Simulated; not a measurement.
## Magnetic state of hypothetical GdP2Os2 from several starts

A self-consistent run ends on one state, which hangs on the start. Several orders of hypothetical GdP2Os2 are therefore started and their energies compared.

Main program and level: unnamed code; PBEsol with U = 7.8 eV on Gd f; plane-wave spin-polarised DFT, collinear, default PAW files, relaxation of atoms and cell.

## 1. Starting point

Symmetry: I4/mmm, No. 139, tetragonal system. The conventional cell has a = 4.044 Å, b = 4.044 Å, c = 10.797 Å, α = 90.00°, β = 90.00°, γ = 90.00°. Nearest to Gd lie 10 P at 3.26 to 3.83 Å and 8 Os at 3.37 Å. Nearest to P lie 4 Os at 2.32 Å and 5 P at 3.13 to 3.65 Å and 5 Gd at 3.26 to 3.83 Å. Os has 4 P at 2.32 Å and 4 Os at 2.86 Å and 4 Gd at 3.37 Å nearest. invented: EuP2Os2 (I4/mmm) with Gd for Eu. Farther neighbours are not listed.

As a file:

```cif
data_structure
_symmetry_space_group_name_H-M 'P 1'
_symmetry_Int_Tables_number 1
_cell_length_a 6.1089
_cell_length_b 6.1089
_cell_length_c 6.1089
_cell_angle_alpha 141.347
_cell_angle_beta 141.347
_cell_angle_gamma 55.814
_cell_volume 88.26
loop_
_atom_site_label
_atom_site_type_symbol
_atom_site_fract_x
_atom_site_fract_y
_atom_site_fract_z
_atom_site_occupancy
Gd1 Gd 0.00000 0.00000 0.00000 1
P2 P 0.64482 0.64482 0.00000 1
P3 P 0.35518 0.35518 0.00000 1
Os4 Os 0.25000 0.75000 0.50000 1
Os5 Os 0.75000 0.25000 0.50000 1
```

## 2. Coarse relaxation

Lattice and positions are set free, within the symmetry that the program keeps.

input.yaml

```yaml
crystal:
  lattice:
    - [-2.021757, 2.021757, 5.398458]
    - [2.021757, -2.021757, 5.398458]
    - [2.021757, 2.021757, -5.398458]
  atoms:
    - { symbol: Gd, position: [0.0, 0.0, 0.0], spin: 7.0 }
    - { symbol: P, position: [0.64481757, 0.64481757, 0.0] }
    - { symbol: P, position: [0.35518243, 0.35518243, 0.0] }
    - { symbol: Os, position: [0.25, 0.75, 0.5] }
    - { symbol: Os, position: [0.75, 0.25, 0.5] }
magnetization:
  spin_polarized: true
kpoints:
  mp_grid: { grid: [8, 8, 8] }
hamiltonian:
  xc: pbesol
  hubbard: { sites: [{ species: Gd, l: f, u_eff: 7.8 }] }
scf:
  occupations: { method: fermi_dirac, width: 0.1 }
  lower_state_search: "off"
relax:
  adjacent_minimum: "off"
  f_tol: 0.05
  max_steps: 40
  cell: { stress_tol: 0.5 }
```

On the command line:

```console
$ dft run input.yaml --threads 2 --pin off --max-ram 5120MiB --backend cpu --events-out ev --progress --plain --runs-dir out
```

Numbers of over 12 decimals in the logs are rounded to 6 here.

Log:

```text
basis.fft_grid_basis auto: the FFT boxes are laid along the combinations [[1, 0, 1], [0, 1, 1], [0, 0, 1]] of the cell's own vectors, 4.044, 4.044 and 6.109 Å long. The dense box has 30×30×45 points. Along the cell's own vectors, as sized, it would have 45×45×45, 2.25 times as many. Of the 16 symmetry operations that the crystal satisfies within crystal.symmetry.tolerance (time reversal apart; of a slab, those that k [...]
Gd: projections on atomic orbitals take those of the free atom [Kr 4d10] 4f7 5s2 5p6 5d1 6s2, of charge +0.00 (hamiltonian.pseudopotentials.projection_atoms); the dataset's partial waves leave at most 2.5e-4 of an orbital's norm unspanned inside its sphere
P: projections on atomic orbitals take those of the free atom [Ne] 3s2 3p3, of charge +0.00 (hamiltonian.pseudopotentials.projection_atoms); the dataset's partial waves leave at most 1.0e-7 of an orbital's norm unspanned inside its sphere
Os: projections on atomic orbitals take those of the free atom [Kr 4d10 4f14] 5s2 5p6 5d6 6s2, of charge +0.00 (hamiltonian.pseudopotentials.projection_atoms); the dataset's partial waves leave at most 7.8e-5 of an orbital's norm unspanned inside its sphere
Engine: dft, aarch64-unknown-linux-gnu
Pseudopotentials: kind: paw
Pseudopotential: Gd, paw, valence charge 18, recommended cutoff 420 eV (normal), Gd.paw
Pseudopotential: P, paw, valence charge 5, recommended cutoff 420 eV (normal), P.paw
Pseudopotential: Os, paw, valence charge 16, recommended cutoff 420 eV (normal), Os.paw
Functional definition: PBEsol
  exchange = pbesol_x
  correlation = pbesol_c
Crystal: 5 atoms, lattice volume = 88.265 Å³
Basis set: ecut = 420 eV, 1727 PW (Γ), FFT grids on a1+a3, a2+a3, a3, exchange–correlation on 60×60×90 points (8 copies of the dense FFT grid, shifted against one another)
Bands: 41, of which v1, the nominal top of the filled ones, is band 30 counted from 1 (29 counted from 0)
Symmetry: 16 space group operations
Space group: I4/mmm (ITA 139), of the structure as read, at distance tolerance 4.5e-5 Å
Magnetic group: BNS 139.531 (UNI 1191), of the structure as read, at distance tolerance 4.5e-5 Å
k-points: 59 of 512
Non-local potential: Gd, projectors of the file, l = 0: 3, l = 1: 2, l = 2: 2, l = 3: 3
Non-local potential: P, projectors of the file, l = 0: 2, l = 1: 2, l = 2: 2
Non-local potential: Os, projectors of the file, l = 0: 3, l = 1: 2, l = 2: 2, l = 3: 1
PAW form: soft (Blöchl's): semilocal exchange-correlation on the pseudo side does not see the compensation charge
PAW frozen core: Gd, regenerated for the run's functional, and the local potential with it (the file was generated under x = pbe(κ = 0.804, μ = 0.219515), c = pbe(β = 0.066725))
PAW frozen core: P, regenerated for the run's functional, and the local potential with it (the file was generated under x = pbe(κ = 0.804, μ = 0.219515), c = pbe(β = 0.066725))
PAW frozen core: Os, regenerated for the run's functional, and the local potential with it (the file was generated under x = pbe(κ = 0.804, μ = 0.219515), c = pbe(β = 0.066725))
PAW one-centre angular grid: Gd, 590 points (default); XC on 64 Gauss nodes
PAW one-centre angular grid: P, 110 points (default); XC on 64 Gauss nodes
PAW one-centre angular grid: Os, 590 points (default); XC on 64 Gauss nodes
Initial density: superposition of atomic densities (chi_scale 0.1, normalization cell, long waves kept (reshape's long-wave potential 0.00 eV rms))
Starting moments: Σ|m| = 7 μB on 1 of 5 sites
Initial wavefunctions: pseudopotential atomic-orbital guess
Functional: x = pbesol(κ = 0.804, μ = 0.123457), c = pbesol(β = 0.046)
SCF iter   1: F=—  HF=-33211.412009 eV  |F-HF|=—  |Δ(HF+E_count)|=         —  Δρ=1.79e-1 (↑1.57e-1 ↓1.79e-1)  dr2=5.70e0  dr2_m=2.20e1  M=7.568 μB ∫|m|=7.871 μB  β_m=1.00  ethr=3.10e-3  ⟨swp⟩=6.1  Hψ=18698  notcnv=0
[...]
relax step   4: F+E_penalty+E_count = -33213.92229128 eV  Δ(F+E_penalty+E_count) = +6.605e-2 eV  max|allowed force component| = 6.703e-1 eV/Å  Δτ_max = 0.0740 Å  P = +3.288 GPa  Ω = 76.757 Å³  energy of the carried Pulay correction = +3.731e-3 eV  (7 SCF iters, dr2 threshold 5.00e-7 eV, rejected (line search))
[...]
relax step   6: F+E_penalty+E_count = -33214.01690360 eV  Δ(F+E_penalty+E_count) = -4.633e-3 eV  max|allowed force component| = 3.144e-3 eV/Å  Δτ_max = 0.0067 Å  P = -0.037 GPa  Ω = 78.752 Å³  energy of the carried Pulay correction = +3.047e-3 eV  (6 SCF iters, dr2 threshold 5.00e-7 eV, accepted)
[...]
relax step   7: F+E_penalty+E_count = -33214.01456308 eV  Δ(F+E_penalty+E_count) = +2.341e-3 eV  max|allowed force component| = 3.214e-3 eV/Å  Δτ_max = 0.0000 Å  P = -0.039 GPa  Ω = 78.752 Å³  stress off target by 1.16e-1 GPa  SCF on the basis re-selected at this cell (its energy is not comparable with the rows above)  (4 SCF iters)
basis re-selected at this cell: Δ(F+E_penalty+E_count) = +2.341e-3 eV, ΔP = -0.003 GPa vs the last step (what re-selecting the basis moved, of the pressure what is left beyond the Pulay correction that the steps carried, after the strain that the cell walked since its last selection, with what the two solves' SCF thresholds leave and, on support functions, any second-order correction that the steps lacked; it is no measure of the basis error at this ecutwfc). The dense FFT grid was sized anew with the basis: this SCF ran on 30×30×40 points, the steps before it on 30×30×45, so part of this shift can come from that change (see relax.cell in the input reference). [rest of the remark cut]
SCF converged after 4 iterations
Magnetization: 7.1050 μB (33.5525 up, 26.4475 down)
Absolute magnetization: 7.2328 μB (∫|ρ↑−ρ↓|, with the PAW one-centre terms)
Spin contamination: 0.0681 ħ² per cell (⟨S²⟩ above its minimum at these occupations)
Per-site moments (μB) at R_I (Å): [(7.068773, 1.284726), (-0.00983407, 0.968940), (-0.00983407, 0.968940), (-0.014013, 0.968940), (-0.014013, 0.968940)]
Free energy (F): -33214.014563 eV
Harris-Foulkes:  -33214.014563 eV  (|F-HF|=2.77e-9)
Internal energy: -33213.954979 eV  (E = F + TS)
E sigma→0 (E₀):  -33213.984771 eV
Entropy (-TS):   -0.059584 eV (-11.917 meV/atom)
Fermi energy:    18.927996 eV
--- Per-component energies (eV) ---
  E_band       = -190.565245
  E_kinetic    = 1692.414663
  E_local      = -4363.287872  (includes V_loc(G=0)·N_el)
  E_nonlocal   = 355.032942
  E_hartree    = 1825.312704
  E_xc         = -893.283745
  E_vxc        = -953.359491  (∫ρ·V_xc dr)
  E_hubbard    = 0.120634  (on-site DFT+U / exact-exchange correction)
  E_vhub       = -27.149686  (the Hubbard potential's part of the band-sum identity)
  E_paw        = -25214.339319  (= ΣΔE_a)
  E_vpaw       = -544.840720  (= ΣTr[D̂ρ^β])
  E_aug_tail   = -0.000122  (compensation charges beyond the density's cutoff)
  E_ewald      = -6617.174094
  E_core_change = 1.249229  (= ΣΔE_core)
  E_smearing   = -0.059584  (= −TS)
  E_closure    = 0.000000  (closes the sum)
  Σ components = -33214.014563   (vs F -33214.014563, Δ=0.00e0)
--- Forces (eV/Å), atoms counted from 1 ---
  atom   1  Gd     0.00000000    -0.00000000     0.00000000
  atom   2  P      0.00000000    -0.00000000     0.00321440
  atom   3  P      0.00000000    -0.00000000    -0.00321440
  atom   4  Os    -0.00000000    -0.00000000     0.00000000
  atom   5  Os     0.00000000    -0.00000000     0.00000000
  max |Σ_I F_I| component: 7.63e-17 eV/Å
--- Stress (GPa, compression-positive) ---
       -0.116299       0.000000      -0.000000
        0.000000      -0.116299      -0.000000
        0.000000       0.000000       0.114656
  P = ⅓ Tr σ = -0.0393 GPa (-0.393 kbar)
Occupation matrices written to <dir>
--- Relaxed structure (6 steps of the walk, 5 accepted, 1 SCFs on fresh bases) ---
  F+E_penalty+E_count = -33214.01456308 eV   max|allowed force component| = 3.214e-3 eV/Å   (the final SCF, on the basis selected at the relaxed cell)
  cell:  # Å, volume = 78.7520 Å³
    - [-2.030209, 2.030209, 4.776614]
    - [2.030209, -2.030209, 4.776614]
    - [2.030209, 2.030209, -4.776614]
  atoms:
    - { symbol: Gd, position: [-4.498715867322725e-19, -4.4987158673227255e-19, 0] }
    - { symbol: P, position: [0.626331, 0.626331, 0] }
    - { symbol: P, position: [0.373669, 0.373669, 0] }
    - { symbol: Os, position: [0.250000, 0.75, 0.5] }
    - { symbol: Os, position: [0.75, 0.250000, 0.5] }
```

It took 84 s on 2 threads of Arm Neoverse V2, shared host; peak memory 0.78 GiB.

Relaxation path:

```csv
step,energy less that of the first step (eV),largest force component (eV/Å),pressure (GPa),volume (Å³)
1,0.0000,0.8902,-5.01,88.26
2,-0.2900,0.2750,1.20,81.47
3,-0.4637,0.3197,1.44,79.03
4,-0.3977,0.6703,3.29,76.76
5,-0.4877,0.0381,-1.62,79.51
6,-0.4923,0.0031,-0.04,78.75
7*,-0.4899,0.0032,-0.04,78.75
```

Relaxation steps marked * repeat the geometry before them on a plane-wave basis chosen anew for their cell, so energy and pressure can jump there. Relaxation step 4 was tried and not accepted.

Forces are held to the 16 operations that the run works with; a distortion that breaks them can't arise in this run.

```csv
"conventional cell, symmetrised",before,after,change
a (Å),4.044,4.060,+0.4 %
b (Å),4.044,4.060,+0.4 %
c (Å),10.797,9.553,-11.5 %
volume (Å³/atom),17.65,15.75,-10.8 %
```

The atoms that moved most (Å, as changes of fractional coordinates times the final cell):

```csv
atom,dx,dy,dz,length
P2,0.000,0.000,-0.177,0.177
P3,0.000,0.000,0.177,0.177
```

Final coordinates:

```xyz
5
Lattice="-2.0302 2.0302 4.7766 2.0302 -2.0302 4.7766 2.0302 2.0302 -4.7766" Properties=species:S:1:pos:R:3 pbc="T T T"
Gd    0.0000    0.0000    0.0000
P     0.0000    0.0000    5.9835
P     0.0000    0.0000    3.5697
Os    2.0302    0.0000    2.3883
Os    0.0000    2.0302    2.3883
```

The relaxation ends with a largest force component of 0.0032 eV/Å and a pressure of -0.04 GPa.

## 3. Relaxation

This relaxation starts from the cell in which the run before ended, with a plane-wave basis chosen for that cell.

input.yaml, the sections that differ from step 2:

```yaml
crystal:
  lattice:
    - [-2.03020885, 2.03020885, 4.77661373]
    - [2.03020885, -2.03020885, 4.77661373]
    - [2.03020885, 2.03020885, -4.77661373]
  atoms:
    - { symbol: Gd, position: [0.0, 0.0, 0.0], spin: 7.0 }
    - { symbol: P, position: [0.62633088, 0.62633088, 0.0] }
    - { symbol: P, position: [0.37366912, 0.37366912, 0.0] }
    - { symbol: Os, position: [0.25, 0.75, 0.5] }
    - { symbol: Os, position: [0.75, 0.25, 0.5] }
kpoints:
  mp_grid: { grid: [12, 12, 12] }
relax:
  adjacent_minimum: "off"
  f_tol: 0.01
  max_steps: 60
  cell: {}
# magnetization, hamiltonian, scf: as in step 2
```

Log:

```text
[...]
Crystal: 5 atoms, lattice volume = 78.752 Å³
Basis set: ecut = 420 eV, 1571 PW (Γ), exchange–correlation on 80×80×80 points (8 copies of the dense FFT grid, shifted against one another)
Bands: 41, of which v1, the nominal top of the filled ones, is band 30 counted from 1 (29 counted from 0)
Symmetry: 16 space group operations
[...]
k-points: 163 of 1728
[...]
Starting moments: Σ|m| = 7 μB on 1 of 5 sites
[...]
SCF iter   1: F=—  HF=-33211.998001 eV  |F-HF|=—  |Δ(HF+E_count)|=         —  Δρ=1.89e-1 (↑1.64e-1 ↓1.89e-1)  dr2=4.93e0  dr2_m=2.18e1  M=7.438 μB ∫|m|=7.684 μB  β_m=1.00  ethr=3.10e-3  ⟨swp⟩=5.9  Hψ=49948  notcnv=0
[...]
SCF iter  14: F=-33214.016659 eV  HF=-33214.016659 eV  |F-HF|=1.90e-8  |Δ(HF+E_count)|=   2.96e-8  Δρ=3.01e-6 (↑3.01e-6 ↓2.42e-6)  dr2=2.33e-8  dr2_m=2.70e-9  M=7.101 μB ∫|m|=7.233 μB  ethr=1.67e-10  ⟨swp⟩=4.2  Hψ=42404  notcnv=0
SCF 1 converged in 14 iterations: F = -33214.016659 eV  dr2 = 2.33e-8
[...]
relax step   1: F+E_penalty+E_count = -33214.01665941 eV  Δ(F+E_penalty+E_count) = +0.000e0 eV  max|allowed force component| = 7.654e-3 eV/Å  Δτ_max = 0.0000 Å  P = -0.054 GPa  Ω = 78.752 Å³  (14 SCF iters, dr2 threshold 1.00e-7 eV, accepted)
[...]
relax step   2: F+E_penalty+E_count = -33214.01667633 eV  Δ(F+E_penalty+E_count) = -1.691e-5 eV  max|allowed force component| = 1.252e-2 eV/Å  Δτ_max = 0.0003 Å  P = +0.036 GPa  Ω = 78.723 Å³  energy of the carried Pulay correction = +1.185e-5 eV  (4 SCF iters, dr2 threshold 2.55e-8 eV, accepted)
[...]
relax step   4: F+E_penalty+E_count = -33214.01667505 eV  Δ(F+E_penalty+E_count) = +7.095e-6 eV  max|allowed force component| = 5.142e-3 eV/Å  Δτ_max = 0.0000 Å  P = -0.007 GPa  Ω = 78.744 Å³  stress off target by 9.13e-3 GPa  SCF on the basis re-selected at this cell (its energy is not comparable with the rows above)  (5 SCF iters)
[...]
SCF converged after 5 iterations
Magnetization: 7.1015 μB (33.5507 up, 26.4493 down)
Absolute magnetization: 7.2331 μB (∫|ρ↑−ρ↓|, with the PAW one-centre terms)
[...]
Per-site moments (μB) at R_I (Å): [(7.068340, 1.284561), (-0.00996362, 0.968824), (-0.00996362, 0.968824), (-0.014529, 0.968824), (-0.014529, 0.968824)]
Free energy (F): -33214.016675 eV
[...]
Internal energy: -33213.959093 eV  (E = F + TS)
E sigma→0 (E₀):  -33213.987884 eV
Entropy (-TS):   -0.057582 eV (-11.516 meV/atom)
Fermi energy:    18.933148 eV
[...]
--- Forces (eV/Å), atoms counted from 1 ---
  atom   1  Gd     0.00000000     0.00000000     0.00000000
  atom   2  P      0.00000000     0.00000000     0.00514202
  atom   3  P      0.00000000     0.00000000    -0.00514202
  atom   4  Os    -0.00000000    -0.00000000     0.00000000
  atom   5  Os    -0.00000000     0.00000000     0.00000000
  max |Σ_I F_I| component: 2.08e-17 eV/Å
--- Stress (GPa, compression-positive) ---
       -0.009131       0.000000       0.000000
        0.000000      -0.009131       0.000000
        0.000000       0.000000      -0.004083
  P = ⅓ Tr σ = -0.0074 GPa (-0.074 kbar)
Occupation matrices written to <dir>
--- Relaxed structure (3 steps of the walk, 3 accepted, 1 SCFs on fresh bases) ---
[...]
cell:  # Å, volume = 78.7444 Å³
    - [-2.029711, 2.029711, 4.778495]
    - [2.029711, -2.029711, 4.778495]
    - [2.029711, 2.029711, -4.778495]
  atoms:
    - { symbol: Gd, position: [0, 0, 0] }
    - { symbol: P, position: [0.626349, 0.626349, 0] }
    - { symbol: P, position: [0.373651, 0.373651, 0] }
    - { symbol: Os, position: [0.25, 0.75, 0.5] }
    - { symbol: Os, position: [0.75, 0.25, 0.5] }
```

The job ended after 1.9 min (2 threads; peak memory 1.3 GiB).

Little changed from the start: no atom moved by 0.005 Å and no cell edge by 0.1 %.

## 4. Order 1, typed as ferro +

The first start has every moment pointing the same way.

input.yaml, the sections that differ from step 3:

```yaml
crystal:
  lattice:
    - [-2.02971071, 2.02971071, 4.77849496]
    - [2.02971071, -2.02971071, 4.77849496]
    - [2.02971071, 2.02971071, -4.77849496]
  atoms:
    - { symbol: Gd, position: [0.0, 0.0, 0.0], spin: 7.0 }
    - { symbol: P, position: [0.62634861, 0.62634861, 0.0] }
    - { symbol: P, position: [0.37365139, 0.37365139, 0.0] }
    - { symbol: Os, position: [0.25, 0.75, 0.5] }
    - { symbol: Os, position: [0.75, 0.25, 0.5] }
checkpoint:
  write: ground.run
  compress: false
  write_wavefunctions: false
  write_every: 100000
# magnetization, kpoints, hamiltonian, scf: as in step 3
# relax: removed
```

Log:

```text
[...]
Crystal: 5 atoms, lattice volume = 78.744 Å³
Basis set: ecut = 420 eV, 1571 PW (Γ)
Bands: 41, of which v1, the nominal top of the filled ones, is band 30 counted from 1 (29 counted from 0)
Symmetry: 16 space group operations
[...]
k-points: 163 of 1728
[...]
Starting moments: Σ|m| = 7 μB on 1 of 5 sites
[...]
SCF iter   1: F=—  HF=-33211.998125 eV  |F-HF|=—  |Δ(HF+E_count)|=         —  Δρ=1.89e-1 (↑1.64e-1 ↓1.89e-1)  dr2=4.94e0  dr2_m=2.18e1  M=7.439 μB ∫|m|=7.684 μB  β_m=1.00  ethr=3.10e-3  ⟨swp⟩=5.9  Hψ=49952  notcnv=0
[...]
SCF iter  14: F=-33214.016665 eV  HF=-33214.016665 eV  |F-HF|=1.96e-8  |Δ(HF+E_count)|=   3.08e-8  Δρ=3.04e-6 (↑3.04e-6 ↓2.43e-6)  dr2=2.38e-8  dr2_m=2.78e-9  M=7.102 μB ∫|m|=7.233 μB  ethr=1.67e-10  ⟨swp⟩=3.0  Hψ=30162  notcnv=0
SCF 1 converged in 14 iterations: F = -33214.016665 eV  dr2 = 2.38e-8
[...]
SCF converged after 14 iterations
Magnetization: 7.1015 μB (33.5508 up, 26.4492 down)
Absolute magnetization: 7.2331 μB (∫|ρ↑−ρ↓|, with the PAW one-centre terms)
[...]
Per-site moments (μB) at R_I (Å): [(7.068344, 1.284561), (-0.00996631, 0.968824), (-0.00996631, 0.968824), (-0.014534, 0.968824), (-0.014534, 0.968824)]
Free energy (F): -33214.016665 eV
[...]
Internal energy: -33213.959084 eV  (E = F + TS)
E sigma→0 (E₀):  -33213.987874 eV
Entropy (-TS):   -0.057581 eV (-11.516 meV/atom)
Fermi energy:    18.933142 eV
[...]
Occupation matrices written to <dir>
```

It took 40 s on 2 threads; peak memory 1.1 GiB; 78 s of CPU time.

Site moment by atom:

```csv
atom,site moment (μB)
Gd1,7.07
P2,-0.01
P3,-0.01
Os4,-0.01
Os5,-0.01
```

The run ends ferromagnetic, with moments up to 7.07 μB.

(Part 1 of 2 ends here.)

[Logs and program files are shortened in this print: banners, set-up blocks, solver, clock and traceback lines can be left out without a mark of their own.]

[Logs are printed without paths, hosts, clocks, repeated set-up lines and the standing remarks that a program may print on its own settings, such as how far it seeks lower states.]

[Hosts, paths, dates, database ids (printed as entryN), source tags and the programs' standing remarks are cut or masked in the printed files.]

[Where a cell is said to come from a database of computed structures, the database is the Materials Project.]
